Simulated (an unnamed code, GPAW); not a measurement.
# Optical response of a layer of VSeS (model structure), part 2 of 2

Aim: how much light one layer of VSeS (model structure) absorbs, and at which energies. The cell was made here by substitution or stacking, whether or not such a phase is known. The cell is first relaxed with the unnamed code.

GPAW 26.7.0; DFT, revPBE, plane-wave PAW (GPAW data sets), scalar-relativistic, RPA, optical limit.

So far: The starting structure; Relaxation.

## 3. Ground state

The self-consistent density comes first; it also tells whether there is a gap, which decides the occupations and the need for a Drude term.

This step: DFT, revPBE, plane-wave PAW (GPAW data sets), scalar-relativistic, ground state (GPAW 26.7.0).

The cell differs from the one that the last finished run ended in (c 29.972 → 19.210 Å).

Input file gs.py:

```python
from ase import Atoms
from ase.dft.bandgap import bandgap
from gpaw import GPAW, PW, FermiDirac

atoms = Atoms(['Se', 'V', 'S'],
              cell=[[3.307964083921, -0.000000000029, 0.000000000000],
                    [-1.653982041935, 2.864780931496, 0.000000000000],
                    [0.000000000000, 0.000000000000, 19.210131720000]],
              scaled_positions=[[0.666666666667, 0.333333333333, 0.578883150000],
                                [1.000000000000, 0.000000000000, 0.493447228200],
                                [0.333333333333, 0.666666666667, 0.421116850000]],
              pbc=[True, True, False])
atoms.set_initial_magnetic_moments([0.0, 2.0, 0.0])
atoms.calc = GPAW(mode=PW(450), xc='revPBE', kpts={'size': (8, 8, 1), 'gamma': True},
                  occupations=FermiDirac(0.05), maxiter=150, txt='gs.txt')
print('energy (eV)', atoms.get_potential_energy())
print('Fermi level (eV)', atoms.calc.get_fermi_level())
print('valence electrons', atoms.calc.get_number_of_electrons())
print('gap (eV)', bandgap(atoms.calc, output=None)[0])
print('direct gap (eV)', bandgap(atoms.calc, direct=True, output=None)[0])
print('moments', atoms.get_magnetic_moments().round(3).tolist())
atoms.calc.write('gs.gpw')
```

The run is started by

```
> OMP_NUM_THREADS=1 python gs.py
```

Numbers of over 12 decimals in the logs are rounded to 6 here.

The program printed:

```text
__  _  _
 | _ |_)|_||  |
 |__||  | ||/\| - 26.7.0

Versions:
  Python: 3.12.14
  ASE:    3.29.0
  Numpy:  2.5.5
  Scipy:  1.18.1
  Libxc:  7.0.0

Input parameters:
  mode=PW(ecut=450.000000),
  kpts=MonkhorstPack(size=(8, 8, 1), gamma=True),
  maxiter=150,
  occupations=Occupations(name='fermi-dirac', width=0.05, fixmagmom=False),
  xc=XC(name='revPBE')

Diagonalizing LCAO Hamiltonian
Converting LCAO to pw mode

            Se

               V
         S

Atoms  # Å, Bohr magnetons
|   | symbol |        x |         y |         z |    initial magnetic moments |
| 0 |     Se | 1.653982 |  0.954927 | 11.120422 | ( 0.0000,  0.0000,  0.0000) |
| 1 |      V | 3.307964 | -0.000000 |  9.479186 | ( 0.0000,  0.0000,  2.0000) |
| 2 |      S | 0.000000 |  1.909854 |  8.089710 | ( 0.0000,  0.0000,  0.0000) |

Unit cell  # Å
| periodic |         x |         y |         z |   lengths |     angles |
|      yes |  3.307964 | -0.000000 |  0.000000 |  3.307964 |  90.000000 |
|      yes | -1.653982 |  2.864781 |  0.000000 |  3.307964 |  90.000000 |
|       no |  0.000000 |  0.000000 | 19.210132 | 19.210132 | 120.000000 |

Number of symmetries: 6
Symmetry operations  # r_c * U_cc + t_c -> r_c
|   | kind |            matrix            |
| 0 |  σ   |  1, 1, 0,  0,-1, 0,  0, 0, 1 |
| 1 |  E   |  1, 0, 0,  0, 1, 0,  0, 0, 1 |
| 2 |  C3  |  0, 1, 0, -1,-1, 0,  0, 0, 1 |
| 3 |  σ   |  0,-1, 0, -1, 0, 0,  0, 0, 1 |
| 4 |  σ   | -1, 0, 0,  1, 1, 0,  0, 0, 1 |
| 5 |  C3  | -1,-1, 0,  1, 0, 0,  0, 0, 1 |

BZ-sampling:
  Number of BZ points: 64
  Number of IBZ points: 10

  Monkhorst-Pack size: [8, 8, 1]
  Monkhorst-Pack shift: [0.0625, 0.0625, 0.0]

K-points  # in reciprocal-cell coordinates
|   |                                coordinates |     weight |
| 0 | (  0.00000000,   0.00000000,   0.00000000) | 0.01562500 |
| 1 | (  0.12500000,   0.00000000,   0.00000000) | 0.09375000 |
| 2 | (  0.25000000,  -0.12500000,   0.00000000) | 0.09375000 |
| 3 | (  0.25000000,   0.00000000,   0.00000000) | 0.09375000 |
| 4 | (  0.37500000,  -0.12500000,   0.00000000) | 0.18750000 |
| 5 | (  0.37500000,   0.00000000,   0.00000000) | 0.09375000 |
| 6 | (  0.37500000,   0.37500000,   0.00000000) | 0.09375000 |
| 7 | (  0.50000000,   0.25000000,   0.00000000) | 0.09375000 |
| 8 | (  0.50000000,   0.37500000,   0.00000000) | 0.18750000 |
| 9 | (  0.50000000,   0.50000000,   0.00000000) | 0.04687500 |

Plane wave coefficients: 3960
Cutoff: 450.000000 eV

Spin-components: 2 (collinear spins)
Bands:           21
Projectors:      16
Spin-degeneracy: 1
Datatype:        complex128

Parallelization:
  kpt:    1
  domain: 1
  band:   1

Density:
  Valence electrons: 25.0
  Components: 2
  Grid points: [18 18 96]
  Charge: 0.0  # |e|

Potential:
  Grid points: [18 18 96]

species:
  Se:
    name:    Selenium
    id:
    Z:       34.0
    valence: 6
    core:    28
    charge:  0.0  # [|e|]
    compensation charges:
      type: gauss
      rc: 0.27  # [Å]
      lmax: 2
    cutoffs:
      filter: 1.77  # [Å]
      core: 2.67  # [Å]
    projectors
    | kind |    occ | energy [eV] | rcut [Å] |
    |   4s |  2.000 |     -17.218 |    0.847 |
    |   4p |  4.000 |      -6.473 |    1.005 |
    |    s |        |       9.994 |    0.847 |
    |    p |        |      20.738 |    1.005 |
    |    d |        |       0.000 |    0.847 |

    Using partial waves for Se as LCAO basis

  V:
    name:    Vanadium
    id:
    Z:       23.0
    valence: 13
    core:    10
    charge:  0.0  # [|e|]
    compensation charges:
      type: gauss
      rc: 0.37  # [Å]
      lmax: 2
    cutoffs:
      filter: 2.14  # [Å]
      core: 0.96  # [Å]
    projectors
    | kind |    occ | energy [eV] | rcut [Å] |
    |   3s |  2.000 |     -70.282 |    1.254 |
    |   4s |  2.000 |      -4.656 |    1.254 |
    |   3p |  6.000 |     -44.052 |    1.281 |
    |   4p |  0.000 |      -1.427 |    1.281 |
    |   3d |  3.000 |      -5.113 |    1.169 |
    |    d |        |      22.099 |    1.169 |

    Using partial waves for V as LCAO basis

  S:
    name:    Sulfur
    id:
    Z:       16.0
    valence: 6
    core:    10
    charge:  0.0  # [|e|]
    compensation charges:
      type: gauss
      rc: 0.24  # [Å]
      lmax: 2
    cutoffs:
      filter: 1.77  # [Å]
      core: 1.66  # [Å]
    projectors
    | kind |    occ | energy [eV] | rcut [Å] |
    |   3s |  2.000 |     -17.230 |    0.974 |
    |   3p |  4.000 |      -6.978 |    0.979 |
    |    s |        |       9.981 |    0.974 |
    |    p |        |      20.234 |    0.979 |
    |    d |        |       0.000 |    0.900 |

    Using partial waves for S as LCAO basis

Reference energy: -102792.545206  # eV

eigensolver:
  PPCG
  Converge bands: occupied
  niter=2

density mixing:
  MSR1-Mixer
  Pratt-step length: 0.05
  Maximum mixing coefficient: 0.75
  Old densities: 10
  SVD Regularization: 0.005
  Good broyden scale: 1.0
  Trust region scale: 1.0
  Backstep threshold: 4.0
  History deletion threshold: 6.0
  Fourier metric: weight=20.0, sigma=0.015

occupation numbers:
  Fermi-Dirac:
    width: 0.0500  # eV

poisson solver:
  ecut: 3600.000000  # eV

xc functional:
  name: revPBE with 2 nearest neighbor stencil

convergence criteria:
- Maximum [total energy] change in last 3 cyles: 0.0005 eV / valence electron
- Maximum integral of absolute [dens]ity change: 0.0001 electrons / valence electron
- Maximum integral of absolute [eigenst]ate change: 4e-08 eV^2 / valence electron
maximum number of iterations: 150

SCF iterations
|iter     |      energy | eigst |  dens |  magmom |
|iter:   1||  -17.627959 | +0.34 |       |  +2.0019|
|iter:   2||  -17.596279 | -0.81 | -0.99 |  +1.9508|
|iter:   3||  -18.738851 | -0.84 | -1.02 |  +1.3159|
|iter:   4||  -18.763895 | -0.27 | -1.03 |  +1.3562|
|iter:   5||  -17.477816 | -0.88 | -1.05 |  +1.2160|
|iter:   6||  -17.712482 | -1.55 | -1.49 |  +0.9348|
|iter:   7||  -17.484153 | -1.93 | -1.30 |  +0.8364|
|iter:   8||  -17.486507 | -3.08 | -2.11 |  +0.8008|
|iter:   9||  -17.488482c| -3.63 | -2.28 |  +0.7630|
|iter:  10||  -17.488681c| -4.41 | -2.66 |  +0.7571|
|iter:  11||  -17.488685c| -4.65 | -3.06 |  +0.7531|
|iter:  12||  -17.488676c| -5.52 | -3.58 |  +0.7517|
|iter:  13||  -17.488671c| -6.19 | -4.07c|  +0.7508|
|iter:  14||  -17.488670c| -7.04 | -4.58c|  +0.7506|
|iter:  15||  -17.488670c| -7.48c| -5.03c|  +0.7505|

Converged in 15 steps
Energy contributions relative to reference atoms: (reference = -102792.545206)

Energy contributions:
  Kinetic:          10.875186
  Coulomb:         -13.074828
  Zero:              0.143251
  External:          0.000000
  Xc:              -15.428029
  Entropy:          -0.008500
  Spinorbit:         0.000000
  ----------------------------
  Free energy:     -17.492920
  Extrapolated:    -17.488670

dipole moment: (-3.436238, -7.241128, 0.035565)  # |e|*Ang

Total magnetic moment: (0.000000, 0.000000, 0.750519)

Local magnetic moments
|        x |        y |         z |
| 0.000000 | 0.000000 | -0.056597 |  # Se   0
| 0.000000 | 0.000000 |  0.766668 |  # V    1
| 0.000000 | 0.000000 | -0.026477 |  # S    2

Fermi level: -1.394
Eigenvalues  # (at kpt = [0.000, 0.000, 0.000])
| band index |      eig [eV] | occ [0-1] |      eig [eV] | occ [0-1] |
|          0 |       -66.756 |     1.000 |       -65.952 |     1.000 |
|        ... |               |           |               |           |
|          4 |       -15.731 |     1.000 |       -15.767 |     1.000 |
|          5 |       -14.607 |     1.000 |       -14.649 |     1.000 |
|          6 |        -6.683 |     1.000 |        -6.538 |     1.000 |
|          7 |        -4.207 |     1.000 |        -3.984 |     1.000 |
|          8 |        -4.207 |     1.000 |        -3.984 |     1.000 |
|          9 |        -3.517 |     1.000 |        -3.504 |     1.000 |
|         10 |        -1.983 |     1.000 |        -1.131 |     0.005 |
|         11 |        -1.982 |     1.000 |        -1.130 |     0.005 |
|         12 |        -1.524 |     0.932 |        -0.877 |     0.000 |
|         13 |        -0.800 |     0.000 |        -0.877 |     0.000 |
|         14 |        -0.800 |     0.000 |        -0.759 |     0.000 |
|         15 |         1.713 |     0.000 |         1.874 |     0.000 |
|         16 |         1.713 |     0.000 |         1.874 |     0.000 |
|         17 |         2.954 |     0.000 |         2.987 |     0.000 |
|         18 |         3.455 |     0.000 |         3.480 |     0.000 |
|        ... |               |           |               |           |
|         20 |         5.076 |     0.000 |         5.150 |     0.000 |

No gap
No difference between direct/indirect transitions
vacuum-level: 3.730  # V

--- standard output ---
energy (eV) -17.488670
Fermi level (eV) -1.393592
valence electrons 25.0
gap (eV) 0.0
direct gap (eV) 0.0
moments [-0.057, 0.767, -0.026]
```

This step gave:

| Item | Value |
| --- | --- |
| energy | -17.49 eV |
| Fermi energy | -1.394 eV |
| electrons | 25 |
| site moments | -0.057, 0.767, -0.026 μB |

There are states at the Fermi level within the smearing, so the occupations stay smeared and the carriers get a Drude term.

## 4. Bands for the response

The response needs many more empty bands than the density does.

This step: DFT, revPBE, plane-wave PAW (GPAW data sets), scalar-relativistic, bands at fixed density (GPAW 26.7.0).

Input file nscf.py:

```python
from ase.dft.bandgap import bandgap
from gpaw import GPAW, FermiDirac

calc = GPAW('gs.gpw').fixed_density(kpts={'size': (28, 28, 1), 'gamma': True}, nbands=53, convergence={'bands': 47},
                                    occupations=FermiDirac(0.05), txt='nscf.txt')
print('gap (eV)', bandgap(calc, output=None)[0])
print('direct gap (eV)', bandgap(calc, direct=True, output=None)[0])
print('top band over the Fermi level (eV)', min(calc.get_eigenvalues(kpt=k)[46] for k in range(len(calc.get_ibz_k_points()))) - calc.get_fermi_level())
calc.write('full.gpw', mode='all')
```

The run is started by

```
> OMP_NUM_THREADS=1 python nscf.py
```

The program printed:

```text
Diagonalizing LCAO Hamiltonian
Converting LCAO to pw mode
convergence criteria:
- Maximum integral of absolute [eigenst]ate change: 4e-08 eV^2 / valence electron
maximum number of iterations: 150

SCF iterations
|iter     |      energy | eigst |  dens |  magmom |
|iter:   1||             | +3.45 |       |  +0.7505|
|iter:   2||             | +2.21 |       |  +0.7505|
|iter:   3||             | +1.47 |       |  +0.7505|
|iter:   4||             | +0.54 |       |  +0.7505|
|iter:   5||             | -0.29 |       |  +0.7505|
|iter:   6||             | -1.15 |       |  +0.7505|
|iter:   7||             | -1.90 |       |  +0.7505|
|iter:   8||             | -2.71 |       |  +0.7505|
|iter:   9||             | -3.43 |       |  +0.7505|
|iter:  10||             | -4.20 |       |  +0.7505|
|iter:  11||             | -4.88 |       |  +0.7505|
|iter:  12||             | -5.61 |       |  +0.7505|
|iter:  13||             | -6.24 |       |  +0.7505|
|iter:  14||             | -6.80 |       |  +0.7505|
|iter:  15||             | -7.23 |       |  +0.7505|
|iter:  16||             | -7.59c|       |  +0.7505|
SCF steps: 16
  __  _  _
 | _ |_)|_||  |
 |__||  | ||/\| - 26.7.0

Versions:
  Python: 3.12.14
  ASE:    3.29.0
  Numpy:  2.5.5
  Scipy:  1.18.1
  Libxc:  7.0.0

Input parameters:
  mode=PW(ecut=450.000000),
  convergence={'bands': 47},
  gpts=array([18, 18, 96]),
  kpts=MonkhorstPack(size=(28, 28, 1), gamma=True),
  maxiter=150,
  nbands=53,
  occupations=Occupations(name='fermi-dirac', width=0.05, fixmagmom=False),
  parallel={},
  xc=XC(name='revPBE')

--- standard output ---
gap (eV) 0.0
direct gap (eV) 0.0
top band over the Fermi level (eV) 17.505842
```

## 5. Dielectric function, RPA

Local fields let the induced charge screen the field inside the cell, which as a rule lowers ε, most along directions where the density is uneven.

This step: DFT, revPBE, plane-wave PAW (GPAW data sets), scalar-relativistic, RPA, optical limit (GPAW 26.7.0).

Input file df.py:

```python
from gpaw.response.df import DielectricFunction

df = DielectricFunction('full.gpw', frequencies={'type': 'nonlinear', 'domega0': 0.03, 'omega2': 8},
                        ecut=30,
                        eta=0.05,
                        nbands=47,
                        truncation='2D',
                        rate=0.1,
                        txt='df.txt')
for direction in ['x', 'z']:
    df.get_polarizability(xc='RPA', direction=direction, filename=f'df_{direction}.csv')
```

The run is started by

```
> OMP_NUM_THREADS=1 python df.py
```

The program printed:

```text
Using integrator: PointIntegrator
NonLinearFrequencyDescriptor(from 0.000 to 88.070 eV, 529 points)
Nonperiodic BCs:  [False False  True]
Using integrator: PointIntegrator
NonLinearFrequencyDescriptor(from 0.000 to 88.070 eV, 529 points)
Nonperiodic BCs:  [False False  True]
Using integrator: PointIntegrator

Calculating chi0 body with:
    Ground state adapter containing:
    Number of spins: 2
    Number of kpoints: 784
    Number of irreducible kpoints: 80
    Number of completely occupied states: 10
    Number of partially occupied states: 15

    Linear response parametrization:
    q_c: [0.0, 0.0, 0.0]
    Number of frequency points: 529
    Planewave cutoff: 30.0
    Number of bands: 47
    Number of planewaves: 83
    Broadening (eta): 0.05

Integrating chi0 body.

Symmetries of q_c:
    Direct symmetries (Uq -> q): 6
    Indirect symmetries (TUq -> q): 6
In total 12 allowed symmetries.

80 groups of equivalent kpoints. 89.795918% reduction.

Integral kind: spectral function

Calculating chi0 optical extensions with:
    Ground state adapter containing:
    Number of spins: 2
    Number of kpoints: 784
    Number of irreducible kpoints: 80
    Number of completely occupied states: 10
    Number of partially occupied states: 15

    Linear response parametrization:
    Number of frequency points: 529
    Planewave cutoff: 30.0
    Number of bands: 47
    Number of planewaves: 83
    Broadening (eta): 0.05
Integrating chi0 head and wings.

Symmetries of q_c:
    Direct symmetries (Uq -> q): 6
    Indirect symmetries (TUq -> q): 6
In total 12 allowed symmetries.

80 groups of equivalent kpoints. 89.795918% reduction.

Integral kind: spectral function wings

Calculating drude chi0 with:
    Number of frequency points:529
    Plasma frequency decay rate: 0.1 eV

    Ground state adapter containing:
    Number of spins: 2
    Number of kpoints: 784
    Number of irreducible kpoints: 80
    Number of completely occupied states: 10
    Number of partially occupied states: 15

Symmetries of q_c:
    Direct symmetries (Uq -> q): 6
    Indirect symmetries (TUq -> q): 6
In total 12 allowed symmetries.

80 groups of equivalent kpoints. 89.795918% reduction.

Integral kind: intraband
Plasma frequency:
[[1.6 -0.j 0.  +0.j 0.  +0.j]
 [0.  +0.j 1.6 -0.j 0.  -0.j]
 [0.  +0.j 0.  -0.j 0.01+0.j]]
```

Some rows of df_x.csv (energy; Re and Im without local fields; Re and Im with them):

```text
0.000000, 415.638965, -0.000000, 415.392696, -0.000000
0.460735, 4.205809, 14.657280, 3.991531, 14.634223
0.943989, 4.651449, 16.839138, 4.513052, 16.809442
1.451455, -4.148341, 6.928572, -4.449845, 7.078227
1.984998, 0.094333, 4.399609, -0.241654, 4.386817
2.546682, 0.904963, 4.938183, 0.629818, 4.799954
3.138794, 1.499081, 4.517148, 1.239569, 4.430352
3.763875, 1.349306, 6.025634, 1.164400, 5.689449
4.424758, -1.047240, 4.725463, -0.948720, 4.417849
5.124608, -1.891312, 3.355846, -1.882980, 3.401110
5.866977, -1.297105, 1.454688, -1.428061, 1.474502
6.655862, -0.628748, 0.955476, -0.784282, 0.908666
7.495775, 0.471215, 1.158946, 0.235445, 1.105410
8.391833, 0.615223, 1.729392, 0.331435, 1.475973
9.349861, 0.152135, 2.436579, -0.075148, 2.006956
10.376517, -0.286251, 2.818345, -0.363255, 2.063649
11.479449, -1.098143, 1.693129, -0.906321, 1.219993
12.667487, -0.896229, 1.385673, -0.578823, 0.874730
13.950874, -1.041758, 0.958843, -0.644123, 0.744520
15.341572, -1.052285, 0.534316, -0.595987, 0.581103
16.853625, -0.815789, 0.321869, -0.525839, 0.496170
```

The absorbance of the free sheet, E ∥ x has structure finer than the step of the table below, so its rows give means over 0.5 eV, whole bins alone (the curve runs from 0.305 to 17.5 eV). Peaks (eV: height): 1.18: 11.7, 2.78: 7.59, 3.85: 13.6, 4.89: 11.4, 9.55: 11.1, 10.45: 12.6, 12.92: 7.68.

Sum at mesh points, not converged in k. Table of absorbance of the free sheet, E ∥ x by photon energy; means over each step:

photon energy (eV), absorbance of the free sheet, E ∥ x (%) and a bar from the least value:
```
      1.0        9.6 #####################
      1.5        6.5 ##########
      2.0        5.4 ######
      2.5        6.6 ##########
      3.0        7.2 ############
      3.5        9.3 ####################
      4.0       12.0 ##############################
      4.5       10.6 #########################
      5.0       10.2 ########################
      5.5        7.2 ############
      6.0        4.8 ###
      6.5        4.4 ##
      7.0        3.9 
      7.5        5.3 #####
      8.0        6.0 ########
      8.5        7.7 ##############
      9.0        9.4 #####################
      9.5       10.6 #########################
     10.0       10.1 #######################
     10.5       11.7 #############################
     11.0        9.6 #####################
     11.5        7.6 ##############
     12.0        6.7 ###########
     12.5        6.3 #########
     13.0        7.4 #############
     13.5        6.7 ##########
     14.0        6.3 #########
     14.5        5.8 #######
     15.0        5.1 #####
     15.5        5.2 #####
     16.0        4.7 ###
     16.5        4.9 ####
     17.0        4.9 ####
```

The Im polarisability per area has structure finer than the step of the table below, so its rows give means over 0.5 eV, whole bins alone (the curve runs from 0.305 to 17.5 eV). Peaks (eV: height): E ∥ x 1.04: 18.0, 3.85: 6.43; E ∥ z 7.44: 0.107, 12.34: 0.214, 17.07: 0.354.

Sum at mesh points, not converged in k. Im polarisability per area against photon energy; means over each step:

| photon energy (eV) | E ∥ x (Å) | E ∥ z (Å) |
| --- | --- | --- |
| 1.0 | 16.8 | 0.00484 |
| 1.5 | 7.51 | 0.00295 |
| 2.0 | 4.51 | 0.00296 |
| 2.5 | 4.45 | 0.00524 |
| 3.0 | 4.08 | 0.00900 |
| 3.5 | 4.61 | 0.00672 |
| 4.0 | 5.39 | 0.00706 |
| 4.5 | 4.18 | 0.00739 |
| 5.0 | 3.60 | 0.0119 |
| 5.5 | 2.24 | 0.0164 |
| 6.0 | 1.31 | 0.0214 |
| 6.5 | 1.13 | 0.0748 |
| 7.0 | 0.898 | 0.0640 |
| 7.5 | 1.17 | 0.0938 |
| 8.0 | 1.25 | 0.0996 |
| 8.5 | 1.54 | 0.0891 |
| 9.0 | 1.82 | 0.0719 |
| 9.5 | 1.96 | 0.0597 |
| 10.0 | 1.76 | 0.0838 |
| 10.5 | 1.98 | 0.123 |
| 11.0 | 1.52 | 0.115 |
| 11.5 | 1.12 | 0.124 |
| 12.0 | 0.949 | 0.160 |
| 12.5 | 0.851 | 0.192 |
| 13.0 | 0.974 | 0.188 |
| 13.5 | 0.831 | 0.174 |
| 14.0 | 0.752 | 0.152 |
| 14.5 | 0.671 | 0.149 |
| 15.0 | 0.569 | 0.180 |
| 15.5 | 0.556 | 0.217 |
| 16.0 | 0.482 | 0.253 |
| 16.5 | 0.488 | 0.280 |
| 17.0 | 0.480 | 0.335 |

## 6. What came out

**Reading.** At this level (revPBE, RPA) the VSeS sheet is metallic or nearly so and absorbs 5.5 % of green light at normal incidence. The carriers' damping of 0.1 eV is typed, not computed; it shapes the response at the lowest energies. The magnetic state comes from one start and need not be the lowest. The curves end at 17 eV, about where the summed bands run out. GPAW gives the polarisability directly, with the Coulomb interaction cut off across the sheet. In this version of GPAW the matrix elements of the optical limit are incomplete, which can lower ε − 1 by up to a tenth where first-row anions or d states rule, and shift it by more in d metals. GPAW's carrier term has the form −ωp²/(ω + i·rate)², which damps like twice the rate and fails at low energy, so the curves leave the lowest energies out. The sum runs over mesh points 0.08 Å⁻¹ apart with no interpolation, so peaks are partly noise of the mesh, and the Drude plasma energy, a sum over the Fermi surface, isn't converged.

[Machine, clock and banner lines and Python warnings are left out of the logs.]

[Logs are printed without paths, hosts, clocks, repeated set-up lines and the standing remarks that a program may print on its own settings, such as how far it seeks lower states.]

[Hosts, paths, dates, database ids (printed as entryN), source tags and the programs' standing remarks are cut or masked in the printed files.]
